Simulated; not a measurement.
**Charge state −1 of Te_N in AlN (P6_3mc)**

One charge state (−1) of a substitutional impurity in AlN (P6_3mc), run in a cell of 72 host atoms with 1 N taken out and 1 Te put in.

Method: plane-wave PAW DFT, r2SCAN; relaxation and single points of a defect supercell at fixed charge in a uniform background.

**1. Set-up**

The cell holds 72 atoms: 36 Al, 35 N and 1 Te. Cell: a = 9.320 Å, b = 9.320 Å, c = 9.956 Å, α = 90.0°, β = 90.0°, γ = 120.0°. It derives from AlN (space group P6_3mc). Nearest the centre at fractional (0.556, 0.444, 0.440): Te35 at 0.00 Å, Al26 at 1.89 Å, Al58 at 1.89 Å, Al34 at 1.89 Å, Al33 at 1.90 Å, N28 at 3.07 Å, N32 at 3.07 Å, N60 at 3.07 Å. The cell carries charge −1.

Structure file:

```xyz
72
Lattice="9.3196 0.0000 0.0000 -4.6598 8.0710 0.0000 0.0000 0.0000 9.9565" Properties=species:S:1:pos:R:3 pbc="T T T"
Al    1.5533    0.8968    2.4852
Al    0.0000    1.7936    4.9743
N     1.5533    0.8968    4.3848
N     0.0000    1.7936    1.8957
Al    1.5533    0.8968    7.4634
Al    0.0000    1.7936    9.9525
N     1.5533    0.8968    9.3631
N     0.0000    1.7936    6.8739
Al    0.0000    3.5871    2.4852
Al   -1.5533    4.4839    4.9743
N     0.0000    3.5871    4.3848
N    -1.5533    4.4839    1.8957
Al    0.0000    3.5871    7.4634
Al   -1.5533    4.4839    9.9525
N     0.0000    3.5871    9.3631
N    -1.5533    4.4839    6.8739
Al   -1.5533    6.2774    2.4852
Al   -3.1065    7.1742    4.9743
N    -1.5533    6.2774    4.3848
N    -3.1065    7.1742    1.8957
Al   -1.5533    6.2774    7.4634
Al   -3.1065    7.1742    9.9525
N    -1.5533    6.2774    9.3631
N    -3.1065    7.1742    6.8739
Al    4.6598    0.8968    2.4852
Al    3.1065    1.7936    4.9743
N     4.6598    0.8968    4.3848
N     3.1065    1.7936    1.8957
Al    4.6598    0.8968    7.4634
Al    3.1065    1.7936    9.9525
N     4.6598    0.8968    9.3631
N     3.1065    1.7936    6.8739
Al    3.1065    3.5871    2.4852
Al    1.5533    4.4839    4.9743
Te    3.1065    3.5871    4.3848
N     1.5533    4.4839    1.8957
Al    3.1065    3.5871    7.4634
Al    1.5533    4.4839    9.9525
N     3.1065    3.5871    9.3631
N     1.5533    4.4839    6.8739
Al    1.5533    6.2774    2.4852
Al    0.0000    7.1742    4.9743
N     1.5533    6.2774    4.3848
N     0.0000    7.1742    1.8957
Al    1.5533    6.2774    7.4634
Al    0.0000    7.1742    9.9525
N     1.5533    6.2774    9.3631
N     0.0000    7.1742    6.8739
Al    7.7663    0.8968    2.4852
Al    6.2130    1.7936    4.9743
N     7.7663    0.8968    4.3848
N     6.2130    1.7936    1.8957
Al    7.7663    0.8968    7.4634
Al    6.2130    1.7936    9.9525
N     7.7663    0.8968    9.3631
N     6.2130    1.7936    6.8739
Al    6.2130    3.5871    2.4852
Al    4.6598    4.4839    4.9743
N     6.2130    3.5871    4.3848
N     4.6598    4.4839    1.8957
Al    6.2130    3.5871    7.4634
Al    4.6598    4.4839    9.9525
N     6.2130    3.5871    9.3631
N     4.6598    4.4839    6.8739
Al    4.6598    6.2774    2.4852
Al    3.1065    7.1742    4.9743
N     4.6598    6.2774    4.3848
N     3.1065    7.1742    1.8957
Al    4.6598    6.2774    7.4634
Al    3.1065    7.1742    9.9525
N     4.6598    6.2774    9.3631
N     3.1065    7.1742    6.8739
```

Screening for the image-charge correction: ε∞ = (4.49, 4.49, 4.72), ε0 = (8.15, 8.15, 9.65), computed on the host (DFPT, PBEsol, on the r2SCAN cell), and a cell off the functional's own equilibrium shifts the ionic part.

The cell's shortest repeat is 9.3 Å.

**2. Relaxing the atoms, r2SCAN**

Each atom starts 0.05 Å or so off its site in a random direction: a symmetric start keeps its symmetry, and would miss off-centre moves and Jahn–Teller distortions. Forces are taken at one point at (¼, ¼, ¼). The cell holds 1 electron more than the neutral one, with a uniform background that keeps it neutral on the whole.

qm1.relax/input.yaml reads:

```yaml
crystal:
  lattice:
    - [9.31956554, 9.0e-08, 0.0]
    - [-4.65978284, 8.07098046, 0.0]
    - [0.0, 0.0, 9.95647772]
  atoms:
    - { symbol: Al, position: [0.22222222, 0.11111111, 0.24960167] }
    - { symbol: Al, position: [0.11111111, 0.22222222, 0.49960167] }
    - { symbol: "N", position: [0.22222222, 0.11111111, 0.44039833] }
    - { symbol: "N", position: [0.11111111, 0.22222222, 0.19039833] }
    - { symbol: Al, position: [0.22222222, 0.11111111, 0.74960167] }
    - { symbol: Al, position: [0.11111111, 0.22222222, 0.99960167] }
    - { symbol: "N", position: [0.22222222, 0.11111111, 0.94039833] }
    - { symbol: "N", position: [0.11111111, 0.22222222, 0.69039833] }
    - { symbol: Al, position: [0.22222222, 0.44444444, 0.24960167] }
    - { symbol: Al, position: [0.11111111, 0.55555556, 0.49960167] }
    - { symbol: "N", position: [0.22222222, 0.44444444, 0.44039833] }
    - { symbol: "N", position: [0.11111111, 0.55555556, 0.19039833] }
    - { symbol: Al, position: [0.22222222, 0.44444444, 0.74960167] }
    - { symbol: Al, position: [0.11111111, 0.55555556, 0.99960167] }
    - { symbol: "N", position: [0.22222222, 0.44444444, 0.94039833] }
    - { symbol: "N", position: [0.11111111, 0.55555556, 0.69039833] }
    - { symbol: Al, position: [0.22222222, 0.77777778, 0.24960167] }
    - { symbol: Al, position: [0.11111111, 0.88888889, 0.49960167] }
    - { symbol: "N", position: [0.22222222, 0.77777778, 0.44039833] }
    - { symbol: "N", position: [0.11111111, 0.88888889, 0.19039833] }
    - { symbol: Al, position: [0.22222222, 0.77777778, 0.74960167] }
    - { symbol: Al, position: [0.11111111, 0.88888889, 0.99960167] }
    - { symbol: "N", position: [0.22222222, 0.77777778, 0.94039833] }
    - { symbol: "N", position: [0.11111111, 0.88888889, 0.69039833] }
    - { symbol: Al, position: [0.55555556, 0.11111111, 0.24960167] }
    - { symbol: Al, position: [0.44444444, 0.22222222, 0.49960167] }
    - { symbol: "N", position: [0.55555556, 0.11111111, 0.44039833] }
    - { symbol: "N", position: [0.44444444, 0.22222222, 0.19039833] }
    - { symbol: Al, position: [0.55555556, 0.11111111, 0.74960167] }
    - { symbol: Al, position: [0.44444444, 0.22222222, 0.99960167] }
    - { symbol: "N", position: [0.55555556, 0.11111111, 0.94039833] }
    - { symbol: "N", position: [0.44444444, 0.22222222, 0.69039833] }
    - { symbol: Al, position: [0.55555556, 0.44444444, 0.24960167] }
    - { symbol: Al, position: [0.44444444, 0.55555556, 0.49960167] }
    - { symbol: Te, position: [0.55555556, 0.44444444, 0.44039833] }
    - { symbol: "N", position: [0.44444444, 0.55555556, 0.19039833] }
    - { symbol: Al, position: [0.55555556, 0.44444444, 0.74960167] }
    - { symbol: Al, position: [0.44444444, 0.55555556, 0.99960167] }
    - { symbol: "N", position: [0.55555556, 0.44444444, 0.94039833] }
    - { symbol: "N", position: [0.44444444, 0.55555556, 0.69039833] }
    - { symbol: Al, position: [0.55555556, 0.77777778, 0.24960167] }
    - { symbol: Al, position: [0.44444444, 0.88888889, 0.49960167] }
    - { symbol: "N", position: [0.55555556, 0.77777778, 0.44039833] }
    - { symbol: "N", position: [0.44444444, 0.88888889, 0.19039833] }
    - { symbol: Al, position: [0.55555556, 0.77777778, 0.74960167] }
    - { symbol: Al, position: [0.44444444, 0.88888889, 0.99960167] }
    - { symbol: "N", position: [0.55555556, 0.77777778, 0.94039833] }
    - { symbol: "N", position: [0.44444444, 0.88888889, 0.69039833] }
    - { symbol: Al, position: [0.88888889, 0.11111111, 0.24960167] }
    - { symbol: Al, position: [0.77777778, 0.22222222, 0.49960167] }
    - { symbol: "N", position: [0.88888889, 0.11111111, 0.44039833] }
    - { symbol: "N", position: [0.77777778, 0.22222222, 0.19039833] }
    - { symbol: Al, position: [0.88888889, 0.11111111, 0.74960167] }
    - { symbol: Al, position: [0.77777778, 0.22222222, 0.99960167] }
    - { symbol: "N", position: [0.88888889, 0.11111111, 0.94039833] }
    - { symbol: "N", position: [0.77777778, 0.22222222, 0.69039833] }
    - { symbol: Al, position: [0.88888889, 0.44444444, 0.24960167] }
    - { symbol: Al, position: [0.77777778, 0.55555556, 0.49960167] }
    - { symbol: "N", position: [0.88888889, 0.44444444, 0.44039833] }
    - { symbol: "N", position: [0.77777778, 0.55555556, 0.19039833] }
    - { symbol: Al, position: [0.88888889, 0.44444444, 0.74960167] }
    - { symbol: Al, position: [0.77777778, 0.55555556, 0.99960167] }
    - { symbol: "N", position: [0.88888889, 0.44444444, 0.94039833] }
    - { symbol: "N", position: [0.77777778, 0.55555556, 0.69039833] }
    - { symbol: Al, position: [0.88888889, 0.77777778, 0.24960167] }
    - { symbol: Al, position: [0.77777778, 0.88888889, 0.49960167] }
    - { symbol: "N", position: [0.88888889, 0.77777778, 0.44039833] }
    - { symbol: "N", position: [0.77777778, 0.88888889, 0.19039833] }
    - { symbol: Al, position: [0.88888889, 0.77777778, 0.74960167] }
    - { symbol: Al, position: [0.77777778, 0.88888889, 0.99960167] }
    - { symbol: "N", position: [0.88888889, 0.77777778, 0.94039833] }
    - { symbol: "N", position: [0.77777778, 0.88888889, 0.69039833] }
  host:
    repeats: [3, 3, 2]
    atoms:
      - { symbol: Al, position: [0.66666667, 0.33333333, 0.49920333] }
      - { symbol: Al, position: [0.33333333, 0.66666667, 0.99920333] }
      - { symbol: "N", position: [0.66666667, 0.33333333, 0.88079667] }
      - { symbol: "N", position: [0.33333333, 0.66666667, 0.38079667] }
total_charge: -1
basis:
  ecutwfc: 500
  xc_grid: 2
hamiltonian:
  xc: r2scan
  pseudopotentials: { kind: paw, paw: { folder: soft_1 } }
kpoints:
  mp_grid: { grid: [1, 1, 1], shift: [0.25, 0.25, 0.25] }
scf:
  occupations: { method: fixed }
  max_iter: 60
output:
  forces: true
  charged_corrections:
    epsilon: [4.49, 4.49, 4.72]
    static_epsilon: [8.15, 8.15, 9.65]
    defect_position: [0.555556, 0.444444, 0.440398]
relax:
  f_tol: 0.02
  max_steps: 80
  random_displacement: { amplitude: 0.05, seed: 6954 }
checkpoint:
  write: "../qm1.relax.run"
  compress: false
  write_wavefunctions: true
  write_every: 100000
```

Run with:

```sh
$ dft run input.yaml --threads 4 --pin off --max-ram 7536MiB --backend cpu --events-out ev --progress --plain --runs-dir out
```

Numbers of over 12 decimals in the logs are rounded to 6 here.

The program printed:

```text
[... repeated set-up lines and file paths are left out, and long positions are rounded to six places ...]
Engine: dft, aarch64-unknown-linux-gnu
Pseudopotentials: kind: paw
Pseudopotential: Al, paw, valence charge 3, recommended cutoff 500 eV (meta_gga), soft_1/Al.paw
Pseudopotential: N, paw, valence charge 5, recommended cutoff 500 eV (meta_gga), soft_1/N.paw
Pseudopotential: Te, paw, valence charge 16, recommended cutoff 500 eV (meta_gga), soft_1/Te.paw
Functional definition: r2SCAN
  parameter k0 = 0.174
  parameter k1 = 0.065
  parameter a1 = 4.9479
  exchange = r2scan_x(k0 = k0, k1 = k1, a1 = a1)
  correlation = r2scan_c
Crystal: 72 atoms, lattice volume = 748.907 Å³
Basis set: ecut = 500 eV, 18913 PW (Γ), exchange–correlation on 144×144×150 points (8 copies of the dense FFT grid, shifted against one another)
Bands: 222, of which v1, the nominal top of the filled ones, is band 150 counted from 1 (149 counted from 0)
Symmetry: 1 space group operations
k-points: 1
Non-local potential: Al, projectors of the file, l = 0: 2, l = 1: 2, l = 2: 1
Non-local potential: N, projectors of the file, l = 0: 2, l = 1: 2, l = 2: 1
Non-local potential: Te, projectors of the file, l = 0: 2, l = 1: 2, l = 2: 2, l = 3: 1
PAW form: soft (Blöchl's): semilocal exchange-correlation on the pseudo side does not see the compensation charge
PAW frozen core: Al, regenerated for the run's functional (the file was generated under x = pbe(κ = 0.804, μ = 0.219515), c = pbe(β = 0.066725))
PAW frozen core: N, regenerated for the run's functional (the file was generated under x = pbe(κ = 0.804, μ = 0.219515), c = pbe(β = 0.066725))
PAW frozen core: Te, regenerated for the run's functional (the file was generated under x = pbe(κ = 0.804, μ = 0.219515), c = pbe(β = 0.066725))
PAW one-centre angular grid: Al, 302 points (default); XC on 160 Gauss nodes
PAW one-centre angular grid: N, 302 points (default); XC on 160 Gauss nodes
PAW one-centre angular grid: Te, 590 points (default); XC on 160 Gauss nodes
Initial density: superposition of atomic densities (chi_scale 0.1, normalization cell, long waves kept (reshape's long-wave potential 0.44 eV rms))
Initial wavefunctions: pseudopotential atomic-orbital guess
Functional: x = r2scan, c = r2scan; τ floored in thin density (d = 2e-4 eV/Å³)
SCF iter   1: F=—  HF=-40028.881763 eV  |F-HF|=—  |Δ(HF+E_count)|=         —  Δρ=1.27e-1  dr2=1.55e2  dr2_τ=1.81e1  ethr=3.10e-3  ⟨swp⟩=7.0  Hψ=767  notcnv=0  defer=69
preconditioner: auto → Resta (q_TF=auto, 2.342 Å⁻¹)  ε∞=3.3  [insulator: Δε(μ)=0.195 eV  Ē_g=15.165 eV  n_scr=162 (ndim 8)  ℏωp=23.1 eV  f_vac=0.000  ε∞_Penn≈3.3]
SCF iter   2: F=—  HF=-39992.581651 eV  |F-HF|=—  |Δ(HF+E_count)|=    3.63e1  Δρ=4.62e-2  dr2=1.28e1  dr2_τ=3.23e0  ethr=3.10e-3  ⟨swp⟩=5.0  Hψ=484  notcnv=0  defer=68
SCF iter   3: F=—  HF=-39995.562103 eV  |F-HF|=—  |Δ(HF+E_count)|=    2.98e0  Δρ=2.27e-2  dr2=2.68e0  dr2_τ=1.55e-1  ethr=3.10e-3  ⟨swp⟩=5.0  Hψ=516  notcnv=0  defer=68
SCF iter   4: F=—  HF=-39995.818056 eV  |F-HF|=—  |Δ(HF+E_count)|=   2.56e-1  Δρ=4.96e-3  dr2=3.46e-1  dr2_τ=1.06e-2  ethr=8.93e-4  ⟨swp⟩=4.0  Hψ=306  notcnv=0  defer=70
SCF iter   5: F=—  HF=-39995.812205 eV  |F-HF|=—  |Δ(HF+E_count)|=   5.85e-3  Δρ=2.83e-3  dr2=1.38e-1  dr2_τ=3.07e-3  ethr=1.15e-4  ⟨swp⟩=4.0  Hψ=270  notcnv=0  defer=70
SCF iter   6: F=—  HF=-39995.800984 eV  |F-HF|=—  |Δ(HF+E_count)|=   1.12e-2  Δρ=9.97e-4  dr2=1.40e-2  dr2_τ=1.55e-4  ethr=4.59e-5  ⟨swp⟩=3.0  Hψ=234  notcnv=0  defer=70
SCF iter   7: F=—  HF=-39995.800794 eV  |F-HF|=—  |Δ(HF+E_count)|=   1.90e-4  Δρ=3.84e-4  dr2=2.28e-3  dr2_τ=4.30e-5  ethr=4.67e-6  ⟨swp⟩=3.0  Hψ=268  notcnv=0  defer=70
SCF iter   8: F=—  HF=-39995.800203 eV  |F-HF|=—  |Δ(HF+E_count)|=   5.91e-4  Δρ=9.72e-5  dr2=1.14e-4  dr2_τ=3.97e-6  ethr=7.59e-7  ⟨swp⟩=3.0  Hψ=301  notcnv=0  defer=70
SCF iter   9: F=—  HF=-39995.800209 eV  |F-HF|=—  |Δ(HF+E_count)|=   6.16e-6  Δρ=3.49e-5  dr2=1.01e-5  dr2_τ=6.25e-7  ethr=3.80e-8  ⟨swp⟩=2.0  Hψ=264  notcnv=0  defer=70
SCF iter  10: F=-39995.800210 eV  HF=-39995.800210 eV  |F-HF|=1.98e-7  |Δ(HF+E_count)|=   1.09e-6  Δρ=1.14e-5  dr2=8.89e-7  dr2_τ=1.35e-7  ethr=3.33e-9  ⟨swp⟩=5.0  Hψ=672  notcnv=0
SCF 1 converged in 10 iterations: F = -39995.800210 eV  dr2 = 8.89e-7
  greatest PAW one-centre occupation: 0.999 electrons in one spin orbital (limit 2), on the Te atom at site 34 (counted from 0), in its partial waves of l = 2
relax step   1: F+E_penalty+E_count = -39995.80021015 eV  Δ(F+E_penalty+E_count) = +0.000e0 eV  max|allowed force component| = 1.832e1 eV/Å  Δτ_max = 0.0000 Å  (10 SCF iters, dr2 threshold 1.00e-5 eV, accepted)
[...]
relax step   2: F+E_penalty+E_count = -40006.57281645 eV  Δ(F+E_penalty+E_count) = -1.077e1 eV  max|allowed force component| = 7.837e0 eV/Å  Δτ_max = 0.1983 Å  (6 SCF iters, dr2 threshold 1.00e-4 eV, accepted)
relax step   3: F+E_penalty+E_count = -40011.80151239 eV  Δ(F+E_penalty+E_count) = -5.229e0 eV  max|allowed force component| = 3.795e0 eV/Å  Δτ_max = 0.2000 Å  (7 SCF iters, dr2 threshold 1.00e-4 eV, accepted)
[...]
relax step   7: F+E_penalty+E_count = -40013.47604288 eV  Δ(F+E_penalty+E_count) = +7.310e-1 eV  max|allowed force component| = 3.224e0 eV/Å  Δτ_max = 0.1953 Å  (6 SCF iters, dr2 threshold 1.00e-4 eV, rejected (line search))
relax step   8: F+E_penalty+E_count = -40014.40778107 eV  Δ(F+E_penalty+E_count) = -2.007e-1 eV  max|allowed force component| = 5.765e-1 eV/Å  Δτ_max = 0.0750 Å  (8 SCF iters, accepted)
relax step   9: F+E_penalty+E_count = -40014.43965184 eV  Δ(F+E_penalty+E_count) = -3.187e-2 eV  max|allowed force component| = 2.297e-1 eV/Å  Δτ_max = 0.0317 Å  (4 SCF iters, dr2 threshold 1.00e-4 eV, accepted)
relax step  10: F+E_penalty+E_count = -40014.44817560 eV  Δ(F+E_penalty+E_count) = -8.524e-3 eV  max|allowed force component| = 7.404e-2 eV/Å  Δτ_max = 0.0093 Å  (4 SCF iters, dr2 threshold 8.37e-6 eV, accepted)
relax step  11: F+E_penalty+E_count = -40014.44930822 eV  Δ(F+E_penalty+E_count) = -1.133e-3 eV  max|allowed force component| = 2.888e-2 eV/Å  Δτ_max = 0.0043 Å  (4 SCF iters, dr2 threshold 5.70e-7 eV, accepted)
[...]
relax step  12: F+E_penalty+E_count = -40014.44956093 eV  Δ(F+E_penalty+E_count) = -2.527e-4 eV  max|allowed force component| = 6.970e-3 eV/Å  Δτ_max = 0.0027 Å  (5 SCF iters, accepted)
NSCF: frozen V_eff on 1 k-points
the band table was solved once a step of the walk had ended and its energy, with any forces and stress, was formed, with the checks that follow a solve (1201 applications of the Hamiltonian). They found nothing against the state; [...]
iter 1 solved again at ethr=8.09e-12 eV; its pass at ethr=3.10e-3 eV (dr2=2.43e-8 eV) is discarded
SCF iter   1: F=—  HF=-40014.449561 eV  |F-HF|=—  |Δ(HF+E_count)|=         —  Δρ=1.88e-6  dr2=2.43e-8  dr2_τ=2.80e-9  ethr=8.09e-12  ⟨swp⟩=1.0  Hψ=619  notcnv=0
SCF iter   2: F=-40014.449561 eV  HF=-40014.449561 eV  |F-HF|=4.87e-9  |Δ(HF+E_count)|=   4.82e-9  Δρ=1.03e-6  dr2=7.05e-9  dr2_τ=3.87e-10  ethr=8.09e-12  ⟨swp⟩=3.0  Hψ=526  notcnv=0
SCF 13 converged in 2 iterations: F = -40014.449561 eV  dr2 = 7.05e-9
NSCF: frozen V_eff on 1 k-points
the band table was solved once a step of the walk had ended and its energy, with any forces and stress, was formed, with the checks that follow a solve (808 applications of the Hamiltonian). They found nothing against the state; [...]
SCF converged after 2 iterations
Free energy (F): -40014.449561 eV
Harris-Foulkes:  -40014.449561 eV  (|F-HF|=4.87e-9)
Internal energy: -40014.449561 eV  (E = F + TS)
E sigma→0 (E₀):  -40014.449561 eV
Fermi energy:    11.428474 eV
--- Per-component energies (eV) ---
  E_band       = 269.485412
  E_kinetic    = 5777.922933
  E_local      = -9034.670582  (includes V_loc(G=0)·N_el)
  E_nonlocal   = 1617.718708
  E_hartree    = 3634.563367
  E_xc         = -3543.555206
  E_vxc        = -4300.512387  (∫ρ·V_xc dr)
  E_paw        = -26356.419051  (= ΣΔE_a)
  E_vpaw       = -1289.348985  (= ΣTr[D̂ρ^β])
  E_aug_tail   = 0.000244  (compensation charges beyond the density's cutoff)
  E_vtau       = 229.248464  (kinetic-family band-sum trace: ∫τ·v_τ [+ j·A + Jᵃ·Aᵃ] dr)
  E_ewald      = -12107.096188
  E_core_change = -2.913786  (= ΣΔE_core)
  E_smearing   = -0.000000  (= −TS)
  E_closure    = -0.000000  (closes the sum)
  E_deformation_potential = -17.705501  (in the stress; not in F)
  Σ components = -40014.449561   (vs F -40014.449561, Δ=0.00e0)
--- Forces (eV/Å), atoms counted from 1 ---
  atom   1  Al     0.00213612     0.00167109     0.00133690
  atom   2  Al     0.00103600     0.00132162     0.00068844
  [... 23 atoms left out ...]
  atom  26  Al     0.00688626     0.00179138     0.00308957
  [... 1 atom left out ...]
  atom  28  N     -0.00027872     0.00026709     0.00271733
  [... 3 atoms left out ...]
  atom  32  N     -0.00104149     0.00371735     0.00401378
  atom  33  Al     0.00065180    -0.00114573    -0.00174159
  atom  34  Al     0.00621102    -0.00059157     0.00087535
  atom  35  Te     0.00250426    -0.00196482    -0.00203466
  [... 4 atoms left out ...]
  atom  40  N     -0.00141315     0.00002257     0.00116157
  [... 17 atoms left out ...]
  atom  58  Al    -0.00216592    -0.00329565    -0.00106394
  [... 1 atom left out ...]
  atom  60  N     -0.00004061    -0.00098007     0.00246229
  [... 3 atoms left out ...]
  atom  64  N      0.00147170     0.00135973     0.00175580
  [... 8 atoms left out ...]
  max |Σ_I F_I| component: 4.34e-2 eV/Å
--- Charged-cell corrections in eV (Makov–Payne, q = -1.000 e, ε = [8.150, 8.150, 9.650]) ---
  F (periodic)     = -40014.449561  (uncorrected; the corrections below are reported, never added to it)
  E_corr1          = +0.262777  (monopole, q²α_M/2ε̄L, of the cell on which ε is isotropic)
  F Makov-Payne    = -40014.186783  (F + E_corr1; no measured alignment; for a localised charge, not one spread in a band: unchecked)
  no potential alignment in this run, which stands beside a crystal: run the host's input off dft write-host-input, and read the two finished runs by dft place-levels (neither reads a slab, a wire or a sheet, whose cell leaves a vacuum)
--- Band table (eV) ---
  k-point 0: bands = ["-27.6331", "-27.6228", "-27.6085", "-27.5909", [... 214 left out ...] "18.3090", "18.3768", "18.4941", "18.6157"]
--- Relaxed structure (12 steps of the walk, 11 accepted, 0 SCFs on fresh bases) ---
  F+E_penalty+E_count = -40014.44956093 eV   max|allowed force component| = 6.970e-3 eV/Å
  atoms:
    - { symbol: Al, position: [0.222227, 0.112491, 0.245400] }
    - { symbol: Al, position: [0.110725, 0.221998, 0.497940] }
    [... 23 atoms left out ...]
    - { symbol: Al, position: [0.406773, 0.147584, 0.523479] }
    [... 1 atom left out ...]
    - { symbol: N, position: [0.440257, 0.214135, 0.173878] }
    [... 3 atoms left out ...]
    - { symbol: N, position: [0.444543, 0.223164, 0.711814] }
    - { symbol: Al, position: [0.555190, 0.444417, 0.188244] }
    - { symbol: Al, position: [0.422515, 0.584812, 0.516761] }
    - { symbol: Te, position: [0.549118, 0.433288, 0.435292] }
    [... 4 atoms left out ...]
    - { symbol: N, position: [0.441512, 0.558948, 0.701975] }
    [... 17 atoms left out ...]
    - { symbol: Al, position: [0.828001, 0.585653, 0.516565] }
    [... 1 atom left out ...]
    - { symbol: N, position: [0.787230, 0.561086, 0.180675] }
    [... 3 atoms left out ...]
    - { symbol: N, position: [0.783822, 0.559331, 0.701932] }
    [... 8 atoms left out ...]
```

It took 2.8 min on 4 threads of Arm Neoverse V1, shared host; peak memory 1.7 GiB.

[end of part 1 of 2]

[Logs are printed without paths, hosts, clocks, repeated set-up lines and the standing remarks that a program may print on its own settings, such as how far it seeks lower states.]

[Hosts, paths, dates, database ids (printed as entryN), source tags and the programs' standing remarks are cut or masked in the printed files.]

[A defect's name tells the site on which it was built; relaxed atoms can leave that site.]

[For some hosts the program warned that the k-mesh of the response run may be too coarse for force constants and the static dielectric constant; such warnings are not shown here.]
